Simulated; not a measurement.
**BaCo2As2: which magnetic order is lowest**

A self-consistent run ends on one state, which hangs on the start. Several orders of BaCo2As2 are therefore started and their energies compared.

Program: an electronic-structure code. Level of theory: PBE; plane-wave spin-polarised DFT, collinear, default PAW files, self-consistent single point. Results are calculated unless marked as measured.

### 1. The starting structure

The structure is tetragonal, space group I4/mmm (No. 139). The conventional cell has a = 4.002 Å, b = 4.002 Å, c = 12.391 Å, α = 90.00°, β = 90.00°, γ = 90.00°. Ba has 8 As at 3.43 Å and 8 Co at 3.69 Å nearest. Co has 4 As at 2.31 Å and 4 Co at 2.83 Å and 4 Ba at 3.69 Å nearest. As has 4 Co at 2.31 Å and 4 Ba at 3.43 Å nearest. Farther neighbours are not listed.

### 2. Start 1: ferro ++

The density is converged from the given moments; the state reached depends on that start.

All moments start parallel, the simplest order.

Contents of input.yaml:

```yaml
crystal:
  lattice:
    - [-2.0009678431, 2.0009678431, 6.1956056272]
    - [2.0009678431, -2.0009678431, 6.1956056272]
    - [2.0009678431, 2.0009678431, -6.1956056272]
  atoms:
    - { symbol: Ba, position: [0.0, 0.0, 0.0] }
    - { symbol: Co, position: [0.75, 0.25, 0.5], spin: 2.0 }
    - { symbol: Co, position: [0.25, 0.75, 0.5], spin: 2.0 }
    - { symbol: As, position: [0.65708188, 0.65708188, 0.0] }
    - { symbol: As, position: [0.34291812, 0.34291812, 0.0] }
magnetization:
  spin_polarized: true
kpoints:
  mp_grid: { grid: [16, 16, 16] }
hamiltonian:
  xc: pbe
scf:
  occupations: { method: fermi_dirac, width: 0.05 }
checkpoint:
  write: ground.run
  compress: false
  write_wavefunctions: false
  write_every: 100000
```

Started as:

```sh
$ dft run input.yaml --threads 4 --pin off --max-ram 8192MiB --backend cpu --events-out ev --progress --plain --runs-dir out
```

Numbers of over 12 decimals in the logs are rounded to 6 here.

Output:

```text
basis.fft_grid_basis auto: the FFT boxes are laid along the combinations [[1, 0, 1], [0, 1, 1], [0, 0, 1]] of the cell's own vectors, 4.002, 4.002 and 6.811 Å long. The dense box has 27×27×48 points. Along the cell's own vectors, as sized, it would have 48×48×48, 3.16 times as many. Of the 16 symmetry operations that the crystal satisfies within crystal.symmetry.tolerance (time reversal apart; of a slab, those that k [...]
Engine: dft, aarch64-unknown-linux-gnu
Pseudopotentials: kind: paw
Pseudopotential: Ba, paw, valence charge 10, recommended cutoff 420 eV (normal), Ba.paw
Pseudopotential: Co, paw, valence charge 17, recommended cutoff 420 eV (normal), Co.paw
Pseudopotential: As, paw, valence charge 15, recommended cutoff 420 eV (normal), As.paw
Functional definition: PBE
  parameter kappa = 0.804
  parameter beta = 0.066725
  exchange = pbe_x(kappa = kappa, mu = beta*pi^2/3)
  correlation = pbe_c(beta = beta)
Crystal: 5 atoms, lattice volume = 99.226 Å³
Basis set: ecut = 420 eV, 1953 PW (Γ), FFT grids on a1+a3, a2+a3, a3
Bands: 47, of which v1, the nominal top of the filled ones, is band 37 counted from 1 (36 counted from 0)
Symmetry: 16 space group operations
Space group: I4/mmm (ITA 139), of the structure as read, at distance tolerance 4.6e-5 Å
Magnetic group: BNS 139.531 (UNI 1191), of the structure as read, at distance tolerance 4.6e-5 Å
k-points: 349 of 4096
Non-local potential: Ba, projectors of the file, l = 0: 3, l = 1: 2, l = 2: 2, l = 3: 2
Non-local potential: Co, projectors of the file, l = 0: 3, l = 1: 2, l = 2: 3, l = 3: 1
Non-local potential: As, projectors of the file, l = 0: 2, l = 1: 2, l = 2: 3, l = 3: 1
PAW form: soft (Blöchl's): semilocal exchange-correlation on the pseudo side does not see the compensation charge
PAW one-centre angular grid: Ba, 194 points (default); XC on 64 Gauss nodes
PAW one-centre angular grid: Co, 590 points (default); XC on 64 Gauss nodes
PAW one-centre angular grid: As, 590 points (default); XC on 64 Gauss nodes
Initial density: superposition of atomic densities (chi_scale 0.1, normalization cell, long waves kept (reshape's long-wave potential 0.02 eV rms))
Starting moments: Σ|m| = 4 μB on 2 of 5 sites
Initial wavefunctions: pseudopotential atomic-orbital guess
Functional: x = pbe(κ = 0.804, μ = 0.219515), c = pbe(β = 0.066725)
SCF iter   1: F=—  HF=-25915.951379 eV  |F-HF|=—  |Δ(HF+E_count)|=         —  Δρ=6.87e-2 (↑6.87e-2 ↓4.10e-2)  dr2=6.43e0  dr2_m=2.27e0  M=2.124 μB ∫|m|=2.422 μB  β_m=0.30  ethr=3.10e-3  ⟨swp⟩=9.0  Hψ=161528  notcnv=0  defer=237
Mixer restart at iter 1: flushing history
preconditioner: auto → Kerker (q_TF=auto, 2.598 Å⁻¹)  [metal: Δε(μ)=0.001 eV  Ē_g=8.214 eV  σ=0.050 eV  W_gap=0.01  n_scr=32 (ndim 8)  ℏωp=22.4 eV  f_vac=0.000  D(μ)=5.68/eV (n_scr^D=54)]
spin=Collinear: Kerker preconditioning applied to the charge; magnetization (m = ρ↑ − ρ↓) channel mixes plain (no charge-response kernel on spin).
SCF iter   2: F=—  HF=-25915.305322 eV  |F-HF|=—  |Δ(HF+E_count)|=   6.46e-1  Δρ=5.87e-2 (↑4.65e-2 ↓5.87e-2)  dr2=2.49e0  dr2_m=2.27e0  M=1.726 μB ∫|m|=1.988 μB  β_m=0.65  ethr=3.10e-3  ⟨swp⟩=3.0  Hψ=45859  notcnv=0  defer=1329
SCF iter   3: F=—  HF=-25917.158106 eV  |F-HF|=—  |Δ(HF+E_count)|=    1.85e0  Δρ=3.35e-2 (↑3.35e-2 ↓2.45e-2)  dr2=3.85e-1  dr2_m=6.84e-1  M=1.273 μB ∫|m|=1.470 μB  β_m=0.82  ethr=3.10e-3  ⟨swp⟩=3.1  Hψ=53344  notcnv=0  defer=1332
SCF iter   4: F=—  HF=-25917.502383 eV  |F-HF|=—  |Δ(HF+E_count)|=   3.44e-1  Δρ=2.66e-2 (↑2.66e-2 ↓1.92e-2)  dr2=1.73e0  dr2_m=1.45e-2  M=1.092 μB ∫|m|=1.178 μB  β_m=0.67  ethr=5.21e-4  ⟨swp⟩=3.3  Hψ=75132  notcnv=0  defer=1291
SCF iter   5: F=—  HF=-25917.212661 eV  |F-HF|=—  |Δ(HF+E_count)|=   2.90e-1  Δρ=3.63e-3 (↑3.63e-3 ↓2.99e-3)  dr2=4.45e-2  dr2_m=5.44e-3  M=1.123 μB ∫|m|=1.231 μB  β_m=0.69  ethr=5.21e-4  ⟨swp⟩=3.0  Hψ=68495  notcnv=0  defer=1290
SCF iter   6: F=—  HF=-25917.208866 eV  |F-HF|=—  |Δ(HF+E_count)|=   3.80e-3  Δρ=4.83e-3 (↑4.83e-3 ↓1.78e-3)  dr2=2.21e-2  dr2_m=2.69e-3  M=1.113 μB ∫|m|=1.218 μB  β_m=0.85  ethr=6.02e-5  ⟨swp⟩=2.1  Hψ=69190  notcnv=0  defer=1245
SCF iter   7: F=—  HF=-25917.210847 eV  |F-HF|=—  |Δ(HF+E_count)|=   1.98e-3  Δρ=2.32e-3 (↑9.83e-4 ↓2.32e-3)  dr2=8.63e-3  dr2_m=4.80e-4  M=1.100 μB ∫|m|=1.199 μB  β_m=0.78  ethr=2.99e-5  ⟨swp⟩=2.1  Hψ=60287  notcnv=0  defer=1245
SCF iter   8: F=—  HF=-25917.210497 eV  |F-HF|=—  |Δ(HF+E_count)|=   3.50e-4  Δρ=4.75e-4 (↑4.75e-4 ↓1.97e-4)  dr2=4.76e-4  dr2_m=2.56e-5  M=1.106 μB ∫|m|=1.206 μB  β_m=0.89  ethr=1.17e-5  ⟨swp⟩=2.0  Hψ=57518  notcnv=0  defer=1245
SCF iter   9: F=—  HF=-25917.210564 eV  |F-HF|=—  |Δ(HF+E_count)|=   6.69e-5  Δρ=4.54e-4 (↑8.37e-5 ↓4.54e-4)  dr2=2.36e-4  dr2_m=3.67e-5  M=1.107 μB ∫|m|=1.208 μB  β_m=0.90  ethr=6.43e-7  ⟨swp⟩=2.3  Hψ=44952  notcnv=0  defer=1245
SCF iter  10: F=—  HF=-25917.210565 eV  |F-HF|=—  |Δ(HF+E_count)|=   1.49e-6  Δρ=1.67e-4 (↑6.63e-5 ↓1.67e-4)  dr2=1.92e-5  dr2_m=1.11e-5  M=1.106 μB ∫|m|=1.207 μB  β_m=0.95  ethr=3.19e-7  ⟨swp⟩=2.0  Hψ=38538  notcnv=0  defer=1245
SCF iter  11: F=—  HF=-25917.210565 eV  |F-HF|=—  |Δ(HF+E_count)|=   7.42e-7  Δρ=1.47e-5 (↑1.47e-5 ↓1.21e-5)  dr2=8.52e-7  dr2_m=9.11e-8  M=1.105 μB ∫|m|=1.206 μB  β_m=0.98  ethr=2.59e-8  ⟨swp⟩=2.0  Hψ=51724  notcnv=0  defer=1245
SCF iter  12: F=—  HF=-25917.210565 eV  |F-HF|=—  |Δ(HF+E_count)|=   8.29e-8  Δρ=9.89e-6 (↑7.67e-6 ↓9.89e-6)  dr2=3.72e-7  dr2_m=1.89e-9  M=1.105 μB ∫|m|=1.206 μB  β_m=0.99  ethr=1.15e-9  ⟨swp⟩=2.0  Hψ=56608  notcnv=0  defer=1245
SCF iter  13: F=—  HF=-25917.210565 eV  |F-HF|=—  |Δ(HF+E_count)|=   2.54e-8  Δρ=5.40e-6 (↑5.40e-6 ↓4.75e-6)  dr2=8.39e-8  dr2_m=1.56e-10  M=1.105 μB ∫|m|=1.206 μB  β_m=0.99  ethr=5.03e-10  ⟨swp⟩=1.6  Hψ=37031  notcnv=0  defer=1245
SCF iter  14: F=-25917.210565 eV  HF=-25917.210565 eV  |F-HF|=4.12e-8  |Δ(HF+E_count)|=   1.85e-9  Δρ=3.57e-6 (↑3.26e-6 ↓3.57e-6)  dr2=4.50e-8  dr2_m=3.68e-11  M=1.105 μB ∫|m|=1.206 μB  ethr=1.13e-10  ⟨swp⟩=2.0  Hψ=88582  notcnv=0
SCF 1 converged in 14 iterations: F = -25917.210565 eV  dr2 = 4.50e-8
  greatest PAW one-centre occupation: 1.001 electrons in one spin orbital (limit 2), on the Co atom at site 2 (counted from 0), in its partial waves of l = 1
SCF converged after 14 iterations
Magnetization: 1.1053 μB (37.5527 up, 36.4473 down)
Absolute magnetization: 1.2066 μB (∫|ρ↑−ρ↓|, with the PAW one-centre terms)
Spin contamination: 0.0328 ħ² per cell (⟨S²⟩ above its minimum at these occupations)
Per-site moments (μB) at R_I (Å): [(0.012927, 1.416765), (0.538053, 0.952287), (0.538053, 0.952287), (-0.000148623, 0.952287), (-0.000148623, 0.952287)]
Free energy (F): -25917.210565 eV
Harris-Foulkes:  -25917.210565 eV  (|F-HF|=4.12e-8)
Internal energy: -25917.184042 eV  (E = F + TS)
E sigma→0 (E₀):  -25917.197303 eV
Entropy (-TS):   -0.026523 eV (-5.305 meV/atom)
Fermi energy:    12.785982 eV
--- Per-component energies (eV) ---
  E_band       = -1089.707595
  E_kinetic    = 1288.986452
  E_local      = -13907.748709  (includes V_loc(G=0)·N_el)
  E_nonlocal   = -364.719496
  E_hartree    = 6582.557962
  E_xc         = -646.292893
  E_vxc        = -707.157783  (∫ρ·V_xc dr)
  E_paw        = -11935.173367  (= ΣΔE_a)
  E_vpaw       = -564.210982  (= ΣTr[D̂ρ^β])
  E_aug_tail   = 0.000217  (compensation charges beyond the density's cutoff)
  E_ewald      = -6934.794207
  E_smearing   = -0.026523  (= −TS)
  E_closure    = -0.000000  (closes the sum)
  Σ components = -25917.210565   (vs F -25917.210565, Δ=0.00e0)
```

Elapsed: 87 s, on 4 threads of Arm Neoverse V1, shared host; peak memory 2.1 GiB; 5.6 min of CPU time.

Site moment by atom:

| atom | site moment (μB) |
| --- | --- |
| Ba1 | 0.013 |
| Co2 | 0.538 |
| Co3 | 0.538 |
| As4 | 0.000 |
| As5 | 0.000 |

The run ends ferromagnetic, with moments up to 0.538 μB.

### 3. Order 2, typed as antiferro +−

Now an order with opposed moments, at the same cutoff and smearing.

Edit input.yaml of step 2 so:

```diff
@@ -8,3 +8,3 @@
     - { symbol: Co, position: [0.75, 0.25, 0.5], spin: 2.0 }
-    - { symbol: Co, position: [0.25, 0.75, 0.5], spin: 2.0 }
+    - { symbol: Co, position: [0.25, 0.75, 0.5], spin: -2.0 }
     - { symbol: As, position: [0.65708188, 0.65708188, 0.0] }
```

Output:

```text
[...]
Crystal: 5 atoms, lattice volume = 99.226 Å³
Basis set: ecut = 420 eV, 1953 PW (Γ), FFT grids on a1+a3, a2+a3, a3
Bands: 47, of which v1, the nominal top of the filled ones, is band 37 counted from 1 (36 counted from 0)
Symmetry: 8 space group operations
[...]
k-points: 349 of 4096 (time reversal used)
[...]
Starting moments: Σ|m| = 4 μB on 2 of 5 sites
Starting magnetic order: antiferromagnet; an inversion exchanges its spin sublattices: spin-degenerate at every k-point
[...]
SCF iter   1: F=—  HF=-25916.092566 eV  |F-HF|=—  |Δ(HF+E_count)|=         —  Δρ=6.13e-2 (↑6.13e-2 ↓6.13e-2)  dr2=7.46e0  dr2_m=2.64e0  M=0.000 μB ∫|m|=2.265 μB  β_m=0.30  ethr=3.10e-3  ⟨swp⟩=8.0  Hψ=159227  notcnv=0  defer=333
[...]
SCF iter  20: F=-25917.210565 eV  HF=-25917.210565 eV  |F-HF|=6.69e-10  |Δ(HF+E_count)|=  1.24e-10  Δρ=6.06e-7 (↑3.19e-7 ↓6.06e-7)  dr2=7.55e-10  dr2_m=2.74e-11  M=1.105 μB ∫|m|=1.206 μB  ethr=7.31e-12  ⟨swp⟩=2.2  Hψ=85321  notcnv=0
SCF 1 converged in 20 iterations: F = -25917.210565 eV  dr2 = 7.55e-10
[...]
WARN: the starting moments were not kept: 1 of 2 ended reversed and 1 kept their direction, counting a site from 0.1 of the cell's largest site moment. The largest reversed, site 2 (counted from 0, in the order of the report's site_moments_mub), started with -2.0 μB and closes at +5.4e-1 μB in its sphere. The starting moments cancel, and the net magnetisation is 1.2e0 μB in size, over 0.1 of its absolute magnetisatio [...]
SCF converged after 20 iterations
Magnetization: 1.1053 μB (37.5527 up, 36.4473 down)
Absolute magnetization: 1.2066 μB (∫|ρ↑−ρ↓|, with the PAW one-centre terms)
[...]
Per-site moments (μB) at R_I (Å): [(0.012927, 1.416765), (0.538053, 0.952287), (0.538054, 0.952287), (-0.000148121, 0.952287), (-0.000148121, 0.952287)]
Free energy (F): -25917.210565 eV
[...]
Internal energy: -25917.184042 eV  (E = F + TS)
E sigma→0 (E₀):  -25917.197303 eV
Entropy (-TS):   -0.026522 eV (-5.304 meV/atom)
Fermi energy:    12.785941 eV
[...]
```

Run time: 3.5 min. Hardware: 4 threads; peak memory 2.2 GiB.

Site moment by atom:

| atom | site moment (μB) |
| --- | --- |
| Ba1 | 0.013 |
| Co2 | 0.538 |
| Co3 | 0.538 |
| As4 | 0.000 |
| As5 | 0.000 |

The run ends ferromagnetic, with moments up to 0.538 μB; some typed moments turned over.

### 4. Order 3, typed as antiferro q=(1/2,1/2,1/2) +−+−

Wavevectors q are in fractions of the reciprocal vectors of the first cell as typed.

The cell is doubled to 10 atoms to hold this order.

input.yaml, the sections that differ from step 3:

```yaml
crystal:
  lattice:
    - [-4.0019356862, 4.0019356862, 12.3912112544]
    - [0.0, 0.0, 12.3912112544]
    - [0.0, 4.0019356862, 0.0]
  atoms:
    - { symbol: Ba, position: [0.0, 0.0, 0.0] }
    - { symbol: Ba, position: [0.5, 0.0, 0.0] }
    - { symbol: Co, position: [0.0, 0.25, 0.5], spin: 2.0 }
    - { symbol: Co, position: [0.5, 0.25, 0.5], spin: -2.0 }
    - { symbol: Co, position: [0.5, 0.75, 0.5], spin: 2.0 }
    - { symbol: Co, position: [0.0, 0.75, 0.5], spin: -2.0 }
    - { symbol: As, position: [0.0, 0.65708188, 0.0] }
    - { symbol: As, position: [0.5, 0.65708188, 0.0] }
    - { symbol: As, position: [0.0, 0.34291812, 0.0] }
    - { symbol: As, position: [0.5, 0.34291812, 0.0] }
kpoints:
  mp_grid: { grid: [8, 16, 16] }
# magnetization, hamiltonian, scf, checkpoint: as in step 3
```

Output:

```text
[...]
Crystal: 10 atoms, lattice volume = 198.451 Å³
Basis set: ecut = 420 eV, 3889 PW (Γ)
Bands: 94, of which v1, the nominal top of the filled ones, is band 74 counted from 1 (73 counted from 0)
[... 1 set-up line as in the run before ...]
[...]
k-points: 205 of 2048
[...]
Starting moments: Σ|m| = 8 μB on 4 of 10 sites
[...]
Free energy (F): -51834.416164 eV
[...]
Internal energy: -51834.359980 eV  (E = F + TS)
E sigma→0 (E₀):  -51834.388072 eV
Entropy (-TS):   -0.056184 eV (-5.618 meV/atom)
Fermi energy:    12.786551 eV
[...]
[key lines of the parts left out:]
SCF converged after 15 iterations
Magnetization: 0.0000 μB (74.0000 up, 74.0000 down)
```

Elapsed: 3.3 min, on 4 threads; peak memory 4.1 GiB; 13 min of CPU time.

Site moment by atom:

| atom | site moment (μB) |
| --- | --- |
| Ba1 | 0.000 |
| Ba2 | 0.000 |
| Co3 | 0.518 |
| Co4 | -0.518 |
| Co5 | 0.518 |
| Co6 | -0.518 |
| As7 | 0.000 |
| As8 | 0.000 |
| As9 | 0.000 |
| As10 | 0.000 |

The run ends antiferromagnetic, with moments up to 0.518 μB, 0.496 meV an atom above the first run in free energy.

### 5. Start 4: antiferro q=(0,0,1/2) +−−+

This order needs a doubled cell of 10 atoms.

This run holds the same structure in another cell (a 13.623 → 6.811 Å, b 12.391 → 6.811 Å, c 4.002 → 13.623 Å, α 90.0 → 145.8°, β 72.9 → 145.8°, γ 24.5 → 49.1°).

input.yaml, the sections that differ from step 4:

```yaml
crystal:
  lattice:
    - [-2.0009678431, 2.0009678431, 6.1956056272]
    - [2.0009678431, -2.0009678431, 6.1956056272]
    - [4.0019356862, 4.0019356862, -12.3912112544]
  atoms:
    - { symbol: Ba, position: [0.0, 0.0, 0.0] }
    - { symbol: Ba, position: [0.0, 0.0, 0.5] }
    - { symbol: Co, position: [0.75, 0.25, 0.25], spin: 2.0 }
    - { symbol: Co, position: [0.75, 0.25, 0.75], spin: -2.0 }
    - { symbol: Co, position: [0.25, 0.75, 0.25], spin: -2.0 }
    - { symbol: Co, position: [0.25, 0.75, 0.75], spin: 2.0 }
    - { symbol: As, position: [0.65708188, 0.65708188, 0.0] }
    - { symbol: As, position: [0.65708188, 0.65708188, 0.5] }
    - { symbol: As, position: [0.34291812, 0.34291812, 0.0] }
    - { symbol: As, position: [0.34291812, 0.34291812, 0.5] }
kpoints:
  mp_grid: { grid: [16, 16, 8] }
# magnetization, hamiltonian, scf, checkpoint: as in step 4
```

Output:

```text
basis.fft_grid_basis auto: the FFT boxes are laid along the combinations [[1, 1, 1], [0, 1, 0], [-1, 1, 0]] of the cell's own vectors, 5.660, 6.811 and 5.660 Å long. The dense box has 40×48×40 points. Along the cell's own vectors, as sized, it would have 48×48×96, 2.88 times as many. Of the 8 symmetry operations that the crystal satisfies within crystal.symmetry.tolerance (time reversal apart; of a slab, those that k [...]
[... 2 set-up lines as in the run before ...]
[...]
SCF 1 converged in 14 iterations: F = -51834.344738 eV  dr2 = 1.54e-8
[...]
Symmetry: 4 space group operations
k-points: 333 of 2048 (time reversal used)
[...]
Starting moments: Σ|m| = 8 μB on 4 of 10 sites; this step starts from the density that it was given
[...]
the translation (0, 0, 0.5) carries every atom to within crystal.symmetry.tolerance of an atom of its element with the starting moment reversed, but both spin channels are solved: the run starts from a saved state that isn't shown to keep it, or this solve from the single point that its walk made first
```

Run time: 5.6 min. Hardware: 4 threads; peak memory 7.8 GiB.

The run was cut off at the time limit after its SCF loop had closed; no result of it is taken.

### 6. Run 5 (antiferro q=(1/2,1/2,1/2) +−−+)

This order needs a doubled cell of 10 atoms.

input.yaml, the sections that differ from step 5:

```yaml
crystal:
  lattice:
    - [-4.0019356862, 4.0019356862, 12.3912112544]
    - [0.0, 0.0, 12.3912112544]
    - [0.0, 4.0019356862, 0.0]
  atoms:
    - { symbol: Ba, position: [0.0, 0.0, 0.0] }
    - { symbol: Ba, position: [0.5, 0.0, 0.0] }
    - { symbol: Co, position: [0.0, 0.25, 0.5], spin: 2.0 }
    - { symbol: Co, position: [0.5, 0.25, 0.5], spin: -2.0 }
    - { symbol: Co, position: [0.5, 0.75, 0.5], spin: -2.0 }
    - { symbol: Co, position: [0.0, 0.75, 0.5], spin: 2.0 }
    - { symbol: As, position: [0.0, 0.65708188, 0.0] }
    - { symbol: As, position: [0.5, 0.65708188, 0.0] }
    - { symbol: As, position: [0.0, 0.34291812, 0.0] }
    - { symbol: As, position: [0.5, 0.34291812, 0.0] }
kpoints:
  mp_grid: { grid: [8, 16, 16] }
# magnetization, hamiltonian, scf, checkpoint: as in step 5
```

Output:

```text
[... 10 set-up lines as in the run before ...]
Crystal: 10 atoms, lattice volume = 198.451 Å³
[...]
SCF iter  14: F=—  HF=-51834.303664 eV  |F-HF|=—  |Δ(HF+E_count)|=   1.56e-8  Δρ=1.30e-6 (↑1.30e-6 ↓1.30e-6)  dr2=9.26e-9  dr2_m=2.98e-10  M=0.000 μB ∫|m|=0.000 μB  β_m=0.95  ethr=1.23e-10  ⟨swp⟩=2.0  Hψ=30479  notcnv=0  defer=1855
SCF iter  15: F=-51834.303664 eV  HF=-51834.303664 eV  |F-HF|=2.04e-9  |Δ(HF+E_count)|=  2.84e-10  Δρ=6.39e-7 (↑6.39e-7 ↓6.39e-7)  dr2=2.11e-9  dr2_m=1.18e-11  M=0.000 μB ∫|m|=0.000 μB  ethr=6.25e-12  ⟨swp⟩=11.9  Hψ=98823  notcnv=0
SCF 1 converged in 15 iterations: F = -51834.303664 eV  dr2 = 2.11e-9
[...]
```

Elapsed: 5.6 min, on 4 threads; peak memory 6 GiB.

The run was cut off at the time limit after its SCF loop had closed; no result of it is taken.

### 7. Energies of the orders

Lowest of the starts tried; no proof of the ground state; «order kept» is no where a typed moment turned over or fell under 0.15 μB. Ranking, by row:

| typed order | final state | order kept | energy over the lowest (meV an atom) | energy (meV a magnetic atom) | largest moment (μB) | net moment (μB a cell) | atoms |
| --- | --- | --- | --- | --- | --- | --- | --- |
| antiferro +- | ferromagnetic | no | 0 | 0 | 0.538 | 1.105 | 5 |
| ferro ++ | ferromagnetic | yes | 0 | 0 | 0.538 | 1.105 | 5 |
| antiferro q=(1/2,1/2,1/2) +-+- | antiferromagnetic | yes | 0.496 | 1.241 | 0.518 | 0 | 10 |

### 8. What came out

```json
{
  "lowest state found": "ferromagnetic (typed antiferro +−)",
  "largest site moment in that state": "0.538 μB",
  "net moment a cell in that state": "1.11 μB",
  "next state": "antiferromagnetic, 1.24 meV a magnetic atom higher"
}
```

In words: Of the runs that finished, the ferromagnetic state from the start «antiferro +−» lies lowest, with moments up to 0.538 μB, 1.2 meV a magnetic atom below the next, an antiferromagnetic state. The two lowest states lie so close that the mesh, the functional or spin–orbit coupling could swap them. 1 of 3 starts lost or turned typed moments, so their energies belong to the state reached, not the one typed. The moments on Co change by no more than 4 % between the orders, so they keep their size. Not in the ranking, since the run did not finish: «antiferro q=(0,0,1/2) +−−+» and «antiferro q=(1/2,1/2,1/2) +−−+». These are free energies at a smearing of 0.05 eV; extrapolated to zero width the step to the next state is 1.63 meV a magnetic atom.

What this leaves open: Only free energies at a smearing of 0.05 eV are compared; with states at the Fermi level the differences shift at zero width. Only 2 distinct end states were reached, which is no proof of the ground state: further patterns and wavevectors are not in the ranking. The cell is a computed entry of a database, at its computed volume; whether it is the phase that this substance takes at low temperature was not checked, so the results belong to this structure alone.

[Logs and program files are shortened in this print: banners, set-up blocks, solver, clock and traceback lines can be left out without a mark of their own.]

[Logs are printed without paths, hosts, clocks, repeated set-up lines and the standing remarks that a program may print on its own settings, such as how far it seeks lower states.]

[Hosts, paths, dates, database ids (printed as entryN), source tags and the programs' standing remarks are cut or masked in the printed files.]

[Where a cell is said to come from a database of computed structures, the database is the Materials Project.]
